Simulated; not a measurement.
# Li2MnO3: paramagnetic NMR shifts

How far does Mn shift the 7Li and 17O resonances of Li2MnO3 at 340 K?

Program: an electronic-structure code. Level of theory: DFT, PBEsol+U, plane-wave PAW, default files (PAW set soft_2), collinear spin, scalar-relativistic. Results are calculated unless marked as measured.

## Step 1: The structure

The structure is monoclinic, space group C2/m (No. 12). The conventional cell has a = 4.917 Å, b = 8.507 Å, c = 5.012 Å, α = 90.00°, β = 109.38°, γ = 90.00°. Nearest to Mn lie 6 O at 1.90 to 1.92 Å. O has 2 Mn at 1.90 to 1.91 Å and 4 Li at 2.03 to 2.15 Å nearest. Nearest to O lie 2 Mn at 1.92 Å and 4 Li at 2.00 to 2.10 Å. Nearest to Li lie 6 O at 2.03 to 2.15 Å. Li has 6 O at 2.00 to 2.14 Å nearest. Li has 6 O at 2.05 to 2.06 Å nearest. Farther neighbours and most contacts between anions are not listed.

The cell is an entry of the Crystallography Open Database; it need not be the form that is stable at ambient conditions. The atoms were relaxed beforehand at this level of theory at fixed cell, with all moments parallel.

## Step 2: All moments parallel

With all Mn moments parallel, the spin density at each nucleus is that of the fully magnetised paramagnet. A Hubbard U holds the open shell closer to the ion than the plain functional does, which changes how much spin reaches the ligands.

File input.yaml:

```yaml
crystal:
  lattice:
    - [2.4583, -4.25325, 0.0]
    - [2.4583, 4.25325, 0.0]
    - [-1.6627116951, 0.0, 4.7278458846]
  atoms:
    - { symbol: Mn, position: [0.1670874965, 0.8329125035, 0.0], spin: 3.0 }
    - { symbol: Mn, position: [0.8329125035, 0.1670874965, 0.0], spin: 3.0 }
    - { symbol: O, position: [0.5753523834, 0.9320316281, 0.2241777842] }
    - { symbol: O, position: [0.0679683719, 0.4246476166, 0.7758222158] }
    - { symbol: O, position: [0.4246476166, 0.0679683719, 0.7758222158] }
    - { symbol: O, position: [0.9320316281, 0.5753523834, 0.2241777842] }
    - { symbol: O, position: [0.7800712054, 0.7800712054, 0.7725253302] }
    - { symbol: O, position: [0.2199287946, 0.2199287946, 0.2274746698] }
    - { symbol: Li, position: [0.661447519, 0.338552481, 0.5] }
    - { symbol: Li, position: [0.338552481, 0.661447519, 0.5] }
    - { symbol: Li, position: [0.0, 0.0, 0.5] }
    - { symbol: Li, position: [0.5, 0.5, 0.0] }
magnetization:
  spin_polarized: true
kpoints:
  mp_grid: { grid: [5, 5, 5] }
scf:
  lower_state_search: "off"
  occupations: { method: fermi_dirac, width: 0.02 }
hamiltonian:
  xc: pbesol
  hubbard: [{ species: Mn, l: d, u_eff: 3.9 }]
output:
  efg:
    contact_densities: true
    quadrupole_moments_barn: { Mn: 0.33, O: -0.02558, Li: -0.0401 }
  forces: false
  write_density: true
  write_potential: true
  elf: true
  volumetric_format: npy
```

Launch:

```bash
dft run input.yaml --threads 4 --pin off --max-ram 8192MiB --backend cpu --events-out ev --progress --plain --runs-dir out
```

Numbers of over 12 decimals in the logs are rounded to 6 here.

Output:

```text
[a pick of lines, long numbers rounded; other set-up, energy and force rows are left out]
Functional definition: PBEsol
Crystal: 12 atoms, lattice volume = 98.866 Å³
Basis set: ecut = 420 eV, 1953 PW (Γ)
Symmetry: 4 space group operations
Magnetic group: BNS 12.58 (UNI 65), of the structure as read, at distance tolerance 4.6e-5 Å
k-points: 39 of 125
Functional: x = pbesol(κ = 0.804, μ = 0.123457), c = pbesol(β = 0.046)
SCF iter   1: F=—  HF=-11923.157111 eV  |F-HF|=—  |Δ(HF+E_count)|=         —  Δρ=1.42e-1 (↑1.42e-1 ↓1.33e-1)  dr2=7.46e1  dr2_m=4.52e-1  M=5.763 μB ∫|m|=6.238 μB  β_m=0.30  ethr=3.10e-3  ⟨swp⟩=6.1  Hψ=15277  notcnv=0
preconditioner: auto → Kerker (q_TF=auto, 2.623 Å⁻¹)  [metal: Δε(μ)=0.009 eV  Ē_g=13.136 eV  σ=0.020 eV  W_gap=0.12  n_scr=26 (ndim 8)  ℏωp=27.4 eV  f_vac=0.000  D(μ)=5.80/eV (n_scr^D=62)]
SCF iter   2: F=—  HF=-11917.392438 eV  |F-HF|=—  |Δ(HF+E_count)|=    5.76e0  Δρ=6.29e-2 (↑3.84e-2 ↓6.29e-2)  dr2=4.75e0  dr2_m=8.66e-1  M=6.000 μB ∫|m|=6.928 μB  β_m=0.30  ethr=3.10e-3  ⟨swp⟩=3.4  Hψ=9363  notcnv=0  defer=599
preconditioner: auto → Resta (q_TF=auto, 2.623 Å⁻¹)  ε∞=4.9  [insulator: Δε(μ)=1.666 eV  Ē_g=13.894 eV  σ=0.020 eV  W_gap=1.00  n_scr=26 (ndim 8)  ℏωp=27.4 eV  f_vac=0.000  D(μ)=0.00/eV (n_scr^D=0)  ε∞_Penn≈4.9]
SCF iter   3: F=—  HF=-11917.571227 eV  |F-HF|=—  |Δ(HF+E_count)|=   1.79e-1  Δρ=3.07e-2 (↑3.07e-2 ↓2.63e-2)  dr2=5.64e-1  dr2_m=5.56e-1  M=6.000 μB ∫|m|=6.987 μB  β_m=0.38  ethr=3.10e-3  ⟨swp⟩=3.1  Hψ=8207  notcnv=0  defer=624
SCF iter   4: F=—  HF=-11918.168882 eV  |F-HF|=—  |Δ(HF+E_count)|=   5.98e-1  Δρ=2.18e-2 (↑1.45e-2 ↓2.18e-2)  dr2=4.16e-1  dr2_m=1.61e-1  M=6.000 μB ∫|m|=6.955 μB  β_m=0.54  ethr=7.23e-4  ⟨swp⟩=2.4  Hψ=5976  notcnv=0  defer=624
SCF iter   5: F=—  HF=-11918.576034 eV  |F-HF|=—  |Δ(HF+E_count)|=   4.07e-1  Δρ=5.00e-3 (↑5.00e-3 ↓2.90e-3)  dr2=5.31e-2  dr2_m=2.95e-3  M=6.000 μB ∫|m|=6.903 μB  β_m=0.75  ethr=5.34e-4  ⟨swp⟩=3.4  Hψ=8109  notcnv=0  defer=624
SCF iter   6: F=—  HF=-11918.576469 eV  |F-HF|=—  |Δ(HF+E_count)|=   4.35e-4  Δρ=1.65e-3 (↑1.65e-3 ↓1.35e-3)  dr2=4.36e-3  dr2_m=8.04e-4  M=6.000 μB ∫|m|=6.848 μB  β_m=0.76  ethr=6.80e-5  ⟨swp⟩=2.9  Hψ=5725  notcnv=0  defer=624
SCF iter   7: F=—  HF=-11918.576981 eV  |F-HF|=—  |Δ(HF+E_count)|=   5.12e-4  Δρ=1.03e-3 (↑8.35e-4 ↓1.03e-3)  dr2=2.04e-3  dr2_m=2.87e-4  M=6.000 μB ∫|m|=6.832 μB  β_m=0.82  ethr=5.58e-6  ⟨swp⟩=2.0  Hψ=6240  notcnv=0  defer=624
SCF iter   8: F=—  HF=-11918.577188 eV  |F-HF|=—  |Δ(HF+E_count)|=   2.07e-4  Δρ=4.79e-4 (↑4.62e-4 ↓4.79e-4)  dr2=3.71e-4  dr2_m=8.75e-5  M=6.000 μB ∫|m|=6.818 μB  β_m=0.75  ethr=2.61e-6  ⟨swp⟩=2.0  Hψ=6185  notcnv=0  defer=624
SCF iter   9: F=—  HF=-11918.577199 eV  |F-HF|=—  |Δ(HF+E_count)|=   1.02e-5  Δρ=2.99e-4 (↑2.99e-4 ↓1.25e-4)  dr2=3.25e-5  dr2_m=3.89e-5  M=6.000 μB ∫|m|=6.806 μB  β_m=0.88  ethr=4.76e-7  ⟨swp⟩=2.0  Hψ=7009  notcnv=0  defer=624
SCF iter  10: F=—  HF=-11918.577234 eV  |F-HF|=—  |Δ(HF+E_count)|=   3.52e-5  Δρ=1.75e-4 (↑1.75e-4 ↓3.80e-5)  dr2=4.16e-5  dr2_m=4.30e-6  M=6.000 μB ∫|m|=6.798 μB  β_m=0.94  ethr=4.17e-8  ⟨swp⟩=2.3  Hψ=5748  notcnv=0  defer=624
SCF iter  11: F=-11918.577232 eV  HF=-11918.577231 eV  |F-HF|=7.54e-8  |Δ(HF+E_count)|=   2.37e-6  Δρ=1.08e-5 (↑9.96e-6 ↓1.08e-5)  dr2=4.64e-8  dr2_m=8.43e-8  M=6.000 μB ∫|m|=6.796 μB  β_m=0.97  ethr=1.28e-10  ⟨swp⟩=9.5  Hψ=19861  notcnv=0
iter 12 met the thresholds in force, and the SCF goes on: an eigenvalue changes by 1.02 meV, over its tolerance of 0.50 meV (output.eigenvalues, Limitations)
SCF iter  12: F=-11918.577232 eV  HF=-11918.577232 eV  |F-HF|=5.60e-8  |Δ(HF+E_count)|=   1.34e-7  Δρ=7.06e-6 (↑7.06e-6 ↓2.25e-6)  dr2=7.57e-8  dr2_m=7.90e-9  M=6.000 μB ∫|m|=6.795 μB  β_m=0.98  ethr=5.94e-11  ⟨swp⟩=1.0  Hψ=10573  notcnv=0
SCF iter  13: F=-11918.577232 eV  HF=-11918.577232 eV  |F-HF|=4.00e-11  |Δ(HF+E_count)|=   1.77e-9  Δρ=3.07e-7 (↑2.93e-7 ↓3.07e-7)  dr2=4.45e-10  dr2_m=2.11e-11  M=6.000 μB ∫|m|=6.795 μB  ethr=5.94e-11  ⟨swp⟩=1.0  Hψ=10221  notcnv=0
SCF 1 converged in 13 iterations: F = -11918.577232 eV  dr2 = 4.45e-10
SCF converged after 13 iterations
an eigenvalue changed by more than its tolerance at an iteration that met the thresholds in force, so the SCF went on 1 time: the last check found none over its tolerance
Magnetization: 6.0000 μB (42.0000 up, 36.0000 down)
Absolute magnetization: 6.8224 μB (∫|ρ↑−ρ↓|, with the PAW one-centre terms)
Per-site moments (μB) at R_I (Å): [(2.671233, 0.784519), (2.671233, 0.784519), (-0.032986, 0.784519), (-0.032986, 0.784519), (-0.032986, 0.784519), (-0.032986, 0.784519), (-0.030347, 0.790357), (-0.030347, 0.790357), (0.000647665, 0.837688), (0.000647665, 0.837688), (0.000677825, 0.826505), (0.00533708, 0.844329)]
Free energy (F): -11918.577232 eV
Fermi energy:    8.510093 eV
--- PAW observables at the nuclei: V_zz in 10²¹ V/m², potentials from the cell's mean, atoms counted from 1 ---
  atom   1  Mn V_zz =    +0.467365   η = 0.2615   by run symmetry: allowed   C_q = +3.7293 MHz
            electrostatic potential = -3025.703087 V   contact ρ = 87598.249592 e/Å³   contact ρ_s (e/Å³): all electrons -1.970473, valence +4.876879
  atom   2  Mn V_zz =    +0.467365   η = 0.2615   by run symmetry: allowed   C_q = +3.7293 MHz
            electrostatic potential = -3025.703087 V   contact ρ = 87598.249592 e/Å³   contact ρ_s (e/Å³): all electrons -1.970473, valence +4.876879
  atom   3  O  V_zz =    -7.233147   η = 0.3289   by run symmetry: allowed   C_q = +4.4739 MHz
            electrostatic potential = -622.651424 V   contact ρ = 2143.458326 e/Å³   contact ρ_s (e/Å³): all electrons +0.059178, valence -0.003360
  atom   4  O  V_zz =    -7.233147   η = 0.3289   by run symmetry: allowed   C_q = +4.4739 MHz
            electrostatic potential = -622.651424 V   contact ρ = 2143.458326 e/Å³   contact ρ_s (e/Å³): all electrons +0.059178, valence -0.003360
  atom   5  O  V_zz =    -7.233147   η = 0.3289   by run symmetry: allowed   C_q = +4.4739 MHz
            electrostatic potential = -622.651424 V   contact ρ = 2143.458326 e/Å³   contact ρ_s (e/Å³): all electrons +0.059178, valence -0.003360
  atom   6  O  V_zz =    -7.233147   η = 0.3289   by run symmetry: allowed   C_q = +4.4739 MHz
            electrostatic potential = -622.651424 V   contact ρ = 2143.458326 e/Å³   contact ρ_s (e/Å³): all electrons +0.059178, valence -0.003360
  atom   7  O  V_zz =    -7.010243   η = 0.2963   by run symmetry: allowed   C_q = +4.3360 MHz
            electrostatic potential = -622.636352 V   contact ρ = 2143.238816 e/Å³   contact ρ_s (e/Å³): all electrons +0.038620, valence -0.017938
  atom   8  O  V_zz =    -7.010243   η = 0.2963   by run symmetry: allowed   C_q = +4.3360 MHz
            electrostatic potential = -622.636352 V   contact ρ = 2143.238816 e/Å³   contact ρ_s (e/Å³): all electrons +0.038620, valence -0.017938
  atom   9  Li V_zz =    +0.073085   η = 0.2326   by run symmetry: allowed   C_q = -0.0709 MHz
            electrostatic potential = -171.103884 V   contact ρ = 92.985863 e/Å³   contact ρ_s (e/Å³): all electrons +0.033596, valence +0.033080
  atom  10  Li V_zz =    +0.073085   η = 0.2326   by run symmetry: allowed   C_q = -0.0709 MHz
            electrostatic potential = -171.103884 V   contact ρ = 92.985863 e/Å³   contact ρ_s (e/Å³): all electrons +0.033596, valence +0.033080
  atom  11  Li V_zz =    -0.137137   η = 0.0412   by run symmetry: allowed   C_q = +0.1330 MHz
            electrostatic potential = -171.134645 V   contact ρ = 93.000087 e/Å³   contact ρ_s (e/Å³): all electrons +0.035428, valence +0.034895
  atom  12  Li V_zz =    -0.013647   η = 0.9420   by run symmetry: allowed   C_q = +0.0132 MHz
            electrostatic potential = -171.633949 V   contact ρ = 93.055497 e/Å³   contact ρ_s (e/Å³): all electrons +0.069526, valence +0.068965
--- Band table (eV; the first three rows and the last of 78) ---
  k-point 0 ↑: bands = ["-73.4882", "-73.4732", "-42.3436", "-42.3426", "-42.2932", "-42.2700", "-42.2651", "-42.2626", "-34.7518", "-34.7139", "-34.6993", "-34.2850", "-10.5640", "-9.0239", "-8.9587", "-8.9403", "-8.9110", "-8.9069", "1.0382", "1.5451", "1.5470", "2.0297", "2.0573", "2.0685", "2.9473", "2.9936", "3.8314", "3.9722", "4.2508", "4.2910", "4.7468", "5.5069", "5.5110", "5.6394", "6.2010", "6.2695", "6.3295", "6.7574", "6.8272", "7.0439", "7.2609", "7.2803", "9.9841", "10.0053", "10.5158", "10.5258", "15.0605", "16.3628", "18.6440", "19.0192", "19.0231", "19.1332", "21.0278", "21.2439"]
  k-point 1 ↑: bands = ["-73.4881", "-73.4732", "-42.3436", "-42.3426", "-42.2933", "-42.2700", "-42.2651", "-42.2626", "-34.7513", "-34.7137", "-34.6995", "-34.2852", "-10.5159", "-9.0882", "-8.9569", "-8.9568", "-8.9086", "-8.9076", "1.2106", "1.5431", "1.5544", "1.9149", "2.0490", "2.2059", "2.9607", "3.0143", "3.7500", "3.7808", "4.4788", "4.5166", "4.7223", "5.1314", "5.5626", "5.8598", "6.0340", "6.2480", "6.2543", "6.7835", "6.7997", "6.9207", "7.2390", "7.2584", "9.9905", "9.9945", "10.5262", "10.5414", "15.4133", "16.4989", "18.7473", "18.9262", "18.9527", "19.1702", "21.0619", "21.2471"]
  k-point 2 ↑: bands = ["-73.4880", "-73.4732", "-42.3436", "-42.3425", "-42.2934", "-42.2700", "-42.2650", "-42.2626", "-34.7505", "-34.7134", "-34.6997", "-34.2854", "-10.4264", "-9.2193", "-8.9618", "-8.9539", "-8.9112", "-8.9080", "1.5157", "1.5302", "1.5702", "1.9644", "2.0405", "2.1441", "2.9812", "3.0027", "3.8041", "3.8766", "4.3877", "4.5311", "4.7374", "5.2802", "5.5466", "5.6069", "5.7134", "6.2605", "6.2745", "6.6869", "6.7819", "6.8987", "7.2039", "7.2219", "9.9868", "9.9882", "10.5319", "10.5764", "16.1003", "16.6964", "18.6216", "18.9696", "18.9994", "19.1154", "21.0305", "21.2693"]
  k-point 38 ↓: bands = ["-70.0692", "-70.0614", "-39.0363", "-39.0035", "-38.9529", "-38.9402", "-38.9275", "-38.9258", "-34.7313", "-34.7198", "-34.7006", "-34.2737", "-9.9583", "-9.3572", "-9.1300", "-8.9989", "-8.9792", "-8.8932", "2.6919", "3.0164", "3.3742", "3.4968", "3.5808", "4.0756", "4.1497", "4.4304", "4.6217", "5.1043", "5.4093", "5.5580", "5.6299", "5.9987", "6.2125", "6.3761", "6.6930", "6.9182", "10.7037", "10.7944", "10.9706", "11.1520", "11.3593", "11.4507", "11.7996", "12.0174", "12.1882", "12.3537", "17.5457", "17.8444", "18.1897", "18.7124", "19.6264", "19.8666", "21.0383", "21.1170"]
Occupation matrices written to <dir>
```

Elapsed: 16 s, on 4 threads of Arm Neoverse V1, shared host; peak memory 0.74 GiB; 60 s of CPU time.

The cell holds 6.00 μB on 2 Mn, so S = 1.50. The contact field is B = (2μ₀/3) μB ρ_s, 7.769 T for 1 e/Å³, and A_iso = γB/(2πS) sums over all ions. The valence part leaves out the polarisation of the shells that the files keep in the core (H has none; for Li and Na most or all inner electrons count as valence):

```csv
site,atom,atoms in cell,links to Mn,field (T),valence part (T),A_iso (MHz)
Li(1),9,2,8 Mn through links of 91 to 95° (8) and 172° (4),0.261,0.257,2.88
Li(2),11,1,8 Mn through links of 91 to 95° (8) and 173° (4),0.275,0.271,3.04
Li(3),12,1,6 Mn through links of 91° (12),0.540,0.536,5.96
O(1),3,4,bonded to 2 Mn at 1.90 Å,0.460,-0.0261,-1.77
O(2),7,2,bonded to 2 Mn at 1.92 Å,0.300,-0.139,-1.16
```

Spin density in the ac plane of the conventional cell at fractional y = 0.161, with atoms of Mn and O and Li within 0.2 Å of it.

Ten even steps from '_' (-0.1 e/Å³) to '@' (5.2 e/Å³), each cell a mean:
```
**..____________________::**
..______________________..::
____________________________
____________________________
____________________________
____________________________
____________________________
____________________________
____________________________
____________________________
____________________________
..__________________________
==::..____________________..
@@==..__________________..**
```
Columns run along a (4.9 Å), rows up along c (5.0 Å), edges of the conventional cell, whose origin can differ from the input's. Atoms in or near the plane, at fractional coordinates: Mn at (0.00, 0.00), O at (0.75, 0.22), O at (0.25, 0.78), Li at (0.50, 0.50).

(Continued in part 2 of 2.)

[Logs are printed without paths, hosts, clocks, repeated set-up lines and the standing remarks that a program may print on its own settings, such as how far it seeks lower states.]

[Hosts, paths, dates, database ids (printed as entryN), source tags and the programs' standing remarks are cut or masked in the printed files.]
